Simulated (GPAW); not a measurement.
# KMgF3: what the settings do to the optical spectrum

Aim: to see which settings the spectrum of KMgF3 depends on, and what each costs.

Program: GPAW 26.7.0. Level of theory: DFT, PBE, plane-wave PAW (GPAW data sets), scalar-relativistic, RPA, optical limit. Results are calculated unless marked as measured.

## 1. Starting point

Symmetry: Pm-3m, No. 221, cubic system. The conventional cell has a = 3.986 Å, b = 3.986 Å, c = 3.986 Å, α = 90.00°, β = 90.00°, γ = 90.00°. Nearest to K lie 12 F at 2.82 Å. Nearest to Mg lie 6 F at 1.99 Å. F has 2 Mg at 1.99 Å and 4 K at 2.82 Å nearest. Farther neighbours and most contacts between anions are not listed.

As a file:

```
K Mg F
1.0
     3.98590    0.00000    0.00000
     0.00000    3.98590    0.00000
     0.00000    0.00000    3.98590
K Mg F
1 1 3
Direct
  0.50000 0.50000 0.50000
  0.00000 0.00000 0.00000
  0.00000 0.00000 0.50000
  0.00000 0.50000 0.00000
  0.50000 0.00000 0.00000
```

## 2. Bands for the response

The response needs many more empty bands than the density does.

This step: DFT, PBE, plane-wave PAW (GPAW data sets), scalar-relativistic, bands at fixed density (GPAW 26.7.0).

Input file nscf.py:

```python
from ase.dft.bandgap import bandgap
from gpaw import GPAW, FermiDirac

calc = GPAW('gs.gpw').fixed_density(kpts={'size': (8, 8, 8), 'gamma': True}, nbands=73, convergence={'bands': 67},
                                    occupations=FermiDirac(0.001), txt='nscf.txt')
print('gap (eV)', bandgap(calc, output=None)[0])
print('direct gap (eV)', bandgap(calc, direct=True, output=None)[0])
print('top band over the Fermi level (eV)', min(calc.get_eigenvalues(kpt=k)[66] for k in range(len(calc.get_ibz_k_points()))) - calc.get_fermi_level())
calc.write('full.gpw', mode='all')
```

On the command line:

```sh
$ OMP_NUM_THREADS=1 python nscf.py
```

Numbers of over 12 decimals in the logs are rounded to 6 here.

The program printed:

```text
Diagonalizing LCAO Hamiltonian
Converting LCAO to pw mode
convergence criteria:
- Maximum integral of absolute [eigenst]ate change: 4e-08 eV^2 / valence electron
maximum number of iterations: 150

SCF iterations
|iter     |      energy | eigst |  dens |
|iter:   1||             | +3.62 |       |
|iter:   2||             | +2.45 |       |
|iter:   3||             | +1.37 |       |
[...]
|iter:  22||             | -6.93 |       |
|iter:  23||             | -7.18 |       |
|iter:  24||             | -7.40c|       |
SCF steps: 24
  __  _  _
 | _ |_)|_||  |
 |__||  | ||/\| - 26.7.0

Versions:
  Python: 3.12.14
  ASE:    3.29.0
  Numpy:  2.5.5
  Scipy:  1.18.1
  Libxc:  7.0.0

Input parameters:
  mode=PW(ecut=500.0),
  convergence={'bands': 67},
  gpts=array([21, 21, 21]),
  kpts=MonkhorstPack(size=(8, 8, 8), gamma=True),
  maxiter=150,
  nbands=73,
  occupations=Occupations(name='fermi-dirac', width=0.001, fixmagmom=False),
  parallel={},
  xc=XC(name='PBE')

--- standard output ---
gap (eV) 7.316808
direct gap (eV) 7.635153
top band over the Fermi level (eV) 41.924432
```

Run time: 3.1 min. Hardware: 1 thread of Arm Neoverse V1, shared host; peak memory 0.23 GiB.

Read-outs, printed or worked out from the files:

| Quantity | Value |
| --- | --- |
| gap on the k-mesh | 7.317 eV |
| direct gap on the mesh | 7.635 eV |

## 3. Dielectric function, RPA

Transitions between filled and empty bands, summed over the zone, give the optical response, so mesh, band count and broadening shape it.

The induced potential is part of this response.

This step: DFT, PBE, plane-wave PAW (GPAW data sets), scalar-relativistic, RPA, optical limit (GPAW 26.7.0).

Input file df.py:

```python
from gpaw.response.df import DielectricFunction

df = DielectricFunction('full.gpw', frequencies={'type': 'nonlinear', 'domega0': 0.03, 'omega2': 8},
                        ecut=50,
                        eta=0.15,
                        nbands=67,
                        txt='df.txt')
for direction in ['x']:
    df.get_dielectric_function(xc='RPA', direction=direction, filename=f'df_{direction}.csv')
```

On the command line:

```sh
$ OMP_NUM_THREADS=1 python df.py
```

The program printed:

```text
Using integrator: PointIntegrator
NonLinearFrequencyDescriptor(from 0.000 to 119.164 eV, 555 points)
Nonperiodic BCs:  [False False False]
Using integrator: PointIntegrator
NonLinearFrequencyDescriptor(from 0.000 to 119.164 eV, 555 points)
Nonperiodic BCs:  [False False False]

Calculating chi0 body with:
    Ground state adapter containing:
    Number of spins: 1
    Number of kpoints: 512
    Number of irreducible kpoints: 35
    Number of completely occupied states: 20
    Number of partially occupied states: 20

    Linear response parametrization:
    q_c: [0.0, 0.0, 0.0]
[...]
Calculating chi0 optical extensions with:
    Ground state adapter containing:
    Number of spins: 1
    Number of kpoints: 512
    Number of irreducible kpoints: 35
    Number of completely occupied states: 20
    Number of partially occupied states: 20

    Linear response parametrization:
    Number of frequency points: 555
    Planewave cutoff: 50.0
    Number of bands: 67
    Number of planewaves: 57
    Broadening (eta): 0.15
Integrating chi0 head and wings.

Symmetries of q_c:
    Direct symmetries (Uq -> q): 48
    Indirect symmetries (TUq -> q): 0
In total 48 allowed symmetries.

35 groups of equivalent kpoints. 93.1640625% reduction.

Integral kind: spectral function wings
```

The job ended after 20 s (1 thread; peak memory 0.32 GiB).

Read-outs, printed or worked out from the files:

```
electronic dielectric constant ε∞, mean over x, y and z (by symmetry where fewer were run) : 2.002
main peak of Im epsilon, first axis                                                        : 11.48 eV
```

Values under the direct gap are tails of Lorentzian lines. The Im ε, E ∥ x by photon energy; read off at these points:

photon energy (eV), Im ε, E ∥ x and a bar:
```
     0.00       0.00 
     0.50       0.00 
     1.00       0.00 
     1.50       0.00 
     2.00       0.00 
     2.50       0.00 
     3.00       0.00 
     3.50       0.01 
     4.00       0.01 
     4.50       0.01 
     5.00       0.01 
     5.50       0.01 
     6.00       0.02 
     6.50       0.02 
     7.00       0.04 
     7.50       0.09 #
     8.00       0.34 #####
     8.50       0.42 ######
     9.00       0.74 ##########
     9.09       0.78 ##########
     9.50       0.55 #######
    10.00       0.87 ############
    10.50       1.30 #################
    11.00       1.88 #########################
    11.50       2.25 ##############################
    12.00       1.45 ###################
    12.50       1.17 ################
    13.00       1.25 #################
    13.50       0.97 #############
```

The most distinct maxima of the Im ε, E ∥ x lie at 9.09 and 11.48 eV, the highest at 11.5 eV. 

## 4. Scissors of 0.4 eV

A scissors shift moves all empty bands up rigidly, as a cheap stand-in for the quasiparticle correction.

Changes to df.py since step 3:

```diff
@@ -6,2 +6,3 @@
                         nbands=67,
+                        eshift=0.4,
                         txt='df.txt')
```

On the command line:

```sh
$ OMP_NUM_THREADS=1 python df.py
```

The program printed:

```text
Using integrator: PointIntegrator
NonLinearFrequencyDescriptor(from 0.000 to 119.164 eV, 555 points)
Nonperiodic BCs:  [False False False]
Using integrator: PointIntegrator
NonLinearFrequencyDescriptor(from 0.000 to 119.164 eV, 555 points)
Nonperiodic BCs:  [False False False]

Calculating chi0 body with:
    Ground state adapter containing:
    Number of spins: 1
    Number of kpoints: 512
    Number of irreducible kpoints: 35
    Number of completely occupied states: 20
    Number of partially occupied states: 20

    Linear response parametrization:
    q_c: [0.0, 0.0, 0.0]
[...]
Calculating chi0 optical extensions with:
    Ground state adapter containing:
    Number of spins: 1
    Number of kpoints: 512
    Number of irreducible kpoints: 35
    Number of completely occupied states: 20
    Number of partially occupied states: 20

    Linear response parametrization:
    Number of frequency points: 555
    Planewave cutoff: 50.0
    Number of bands: 67
    Number of planewaves: 57
    Broadening (eta): 0.15
Integrating chi0 head and wings.

Symmetries of q_c:
    Direct symmetries (Uq -> q): 48
    Indirect symmetries (TUq -> q): 0
In total 48 allowed symmetries.

35 groups of equivalent kpoints. 93.1640625% reduction.

Integral kind: spectral function wings
```

The job ended after 20 s (1 thread; peak memory 0.32 GiB).

This step gave:

* electronic dielectric constant ε∞, mean over x, y and z (by symmetry where fewer were run): 1.977
* main peak of Im epsilon, first axis: 11.88 eV

The runs together. The Im ε by photon energy; read off at these points:

```csv
photon energy (eV),base run,scissors of 0.4 eV
0.00,0,0
0.50,7.1e-4,6.4e-4
1.00,0.00143,0.00130
1.50,0.00219,0.00198
2.00,0.00300,0.00271
2.50,0.00389,0.00350
3.00,0.00489,0.00438
3.50,0.00604,0.00538
4.00,0.00740,0.00654
4.50,0.00905,0.00793
5.00,0.0112,0.00964
5.50,0.0140,0.0118
6.00,0.0180,0.0148
6.50,0.0244,0.0192
7.00,0.0373,0.0264
7.50,0.0920,0.0420
8.00,0.343,0.124
8.50,0.424,0.396
9.00,0.744,0.382
9.09,0.777,0.406
9.50,0.553,0.771
10.00,0.872,0.663
10.50,1.30,0.897
11.00,1.88,1.52
11.50,2.25,2.02
11.87,1.73,2.26
12.00,1.45,2.20
12.50,1.17,1.33
13.00,1.25,1.17
13.50,0.966,1.24
```

ε∞ goes from 2.00 to 1.98 and the main peak goes from 11.5 to 11.9 eV, at about the same cost with the bands' step included (this step alone took 20 s, against 20 s).

## 5. Scissors of 0.8 eV

Changes to df.py since step 4:

```diff
@@ -6,3 +6,3 @@
                         nbands=67,
-                        eshift=0.4,
+                        eshift=0.8,
                         txt='df.txt')
```

On the command line:

```sh
$ OMP_NUM_THREADS=1 python df.py
```

The program printed:

```text
Using integrator: PointIntegrator
NonLinearFrequencyDescriptor(from 0.000 to 119.164 eV, 555 points)
Nonperiodic BCs:  [False False False]
Using integrator: PointIntegrator
NonLinearFrequencyDescriptor(from 0.000 to 119.164 eV, 555 points)
Nonperiodic BCs:  [False False False]

Calculating chi0 body with:
    Ground state adapter containing:
    Number of spins: 1
    Number of kpoints: 512
    Number of irreducible kpoints: 35
    Number of completely occupied states: 20
    Number of partially occupied states: 20

    Linear response parametrization:
    q_c: [0.0, 0.0, 0.0]
[...]
Calculating chi0 optical extensions with:
    Ground state adapter containing:
    Number of spins: 1
    Number of kpoints: 512
    Number of irreducible kpoints: 35
    Number of completely occupied states: 20
    Number of partially occupied states: 20

    Linear response parametrization:
    Number of frequency points: 555
    Planewave cutoff: 50.0
    Number of bands: 67
    Number of planewaves: 57
    Broadening (eta): 0.15
Integrating chi0 head and wings.

Symmetries of q_c:
    Direct symmetries (Uq -> q): 48
    Indirect symmetries (TUq -> q): 0
In total 48 allowed symmetries.

35 groups of equivalent kpoints. 93.1640625% reduction.

Integral kind: spectral function wings
```

Wall time 20 s (1 thread); peak memory 0.32 GiB.

Read-outs, printed or worked out from the files:

| Quantity | Value |
| --- | --- |
| electronic dielectric constant ε∞, mean over x, y and z (by symmetry where fewer were run) | 1.955 |
| main peak of Im epsilon, first axis | 12.28 eV |

The Im ε has structure finer than the step of the table below, so its rows give means over 0.5 eV, whole bins alone (the curve runs from 0 to 14.0 eV). Peaks (eV: height): base run 9.09: 0.778, 11.48: 2.26; scissors of 0.8 eV 9.89: 0.776, 12.26: 2.26.

The runs together. The Im ε by photon energy; means over each step:

```csv
photon energy (eV),base run,scissors of 0.8 eV
0.5,7.1e-4,5.9e-4
1.0,0.00144,0.00118
1.5,0.00220,0.00180
2.0,0.00301,0.00246
2.5,0.00390,0.00317
3.0,0.00490,0.00395
3.5,0.00605,0.00483
4.0,0.00741,0.00583
4.5,0.00907,0.00702
5.0,0.0112,0.00845
5.5,0.0140,0.0102
6.0,0.0181,0.0126
6.5,0.0247,0.0158
7.0,0.0384,0.0206
7.5,0.0994,0.0290
8.0,0.331,0.0513
8.5,0.423,0.169
9.0,0.664,0.413
9.5,0.606,0.475
10.0,0.849,0.647
10.5,1.27,0.710
11.0,1.85,0.927
11.5,2.18,1.53
12.0,1.52,2.06
12.5,1.17,2.02
13.0,1.23,1.27
13.5,0.964,1.20
```

ε∞ goes from 2.00 to 1.95 and the main peak goes from 11.5 to 12.3 eV, at about the same cost with the bands' step included (this step alone took 20 s, against 20 s).

## 6. Scissors of 1.2 eV

Changes to df.py since step 5:

```diff
@@ -6,3 +6,3 @@
                         nbands=67,
-                        eshift=0.8,
+                        eshift=1.2,
                         txt='df.txt')
```

On the command line:

```sh
$ OMP_NUM_THREADS=1 python df.py
```

The program printed:

```text
Using integrator: PointIntegrator
NonLinearFrequencyDescriptor(from 0.000 to 119.164 eV, 555 points)
Nonperiodic BCs:  [False False False]
Using integrator: PointIntegrator
NonLinearFrequencyDescriptor(from 0.000 to 119.164 eV, 555 points)
Nonperiodic BCs:  [False False False]

Calculating chi0 body with:
    Ground state adapter containing:
    Number of spins: 1
    Number of kpoints: 512
    Number of irreducible kpoints: 35
    Number of completely occupied states: 20
    Number of partially occupied states: 20

    Linear response parametrization:
    q_c: [0.0, 0.0, 0.0]
[...]
Calculating chi0 optical extensions with:
    Ground state adapter containing:
    Number of spins: 1
    Number of kpoints: 512
    Number of irreducible kpoints: 35
    Number of completely occupied states: 20
    Number of partially occupied states: 20

    Linear response parametrization:
    Number of frequency points: 555
    Planewave cutoff: 50.0
    Number of bands: 67
    Number of planewaves: 57
    Broadening (eta): 0.15
Integrating chi0 head and wings.

Symmetries of q_c:
    Direct symmetries (Uq -> q): 48
    Indirect symmetries (TUq -> q): 0
In total 48 allowed symmetries.

35 groups of equivalent kpoints. 93.1640625% reduction.

Integral kind: spectral function wings
```

Run time: 20 s. Hardware: 1 thread; peak memory 0.32 GiB.

Numbers from this step:

| Quantity | Value |
| --- | --- |
| electronic dielectric constant ε∞, mean over x, y and z (by symmetry where fewer were run) | 1.933 |
| main peak of Im epsilon, first axis | 12.68 eV |

The Im ε has structure finer than the step of the table below, so its rows give means over 0.5 eV, whole bins alone (the curve runs from 0 to 14.0 eV). Peaks (eV: height): base run 9.09: 0.778, 11.48: 2.26; scissors of 1.2 eV 12.67: 2.26.

The runs together. The Im ε by photon energy; means over each step:

```csv
photon energy (eV),base run,scissors of 1.2 eV
0.5,7.1e-4,5.4e-4
1.0,0.00144,0.00108
1.5,0.00220,0.00165
2.0,0.00301,0.00224
2.5,0.00390,0.00288
3.0,0.00490,0.00358
3.5,0.00605,0.00435
4.0,0.00741,0.00523
4.5,0.00907,0.00626
5.0,0.0112,0.00747
5.5,0.0140,0.00895
6.0,0.0181,0.0108
6.5,0.0247,0.0133
7.0,0.0384,0.0167
7.5,0.0994,0.0220
8.0,0.331,0.0317
8.5,0.423,0.0625
9.0,0.664,0.220
9.5,0.606,0.429
10.0,0.849,0.539
10.5,1.27,0.611
11.0,1.85,0.771
11.5,2.18,1.02
12.0,1.52,1.65
12.5,1.17,2.13
13.0,1.23,1.87
13.5,0.964,1.21
```

ε∞ goes from 2.00 to 1.93 and the main peak goes from 11.5 to 12.7 eV, at about the same cost with the bands' step included (this step alone took 20 s, against 20 s).

(Continued in part 2 of 2.)

[Machine, clock and banner lines and Python warnings are left out of the logs.]

[Logs are printed without paths, hosts, clocks, repeated set-up lines and the standing remarks that a program may print on its own settings, such as how far it seeks lower states.]

[Hosts, paths, dates, database ids (printed as entryN), source tags and the programs' standing remarks are cut or masked in the printed files.]
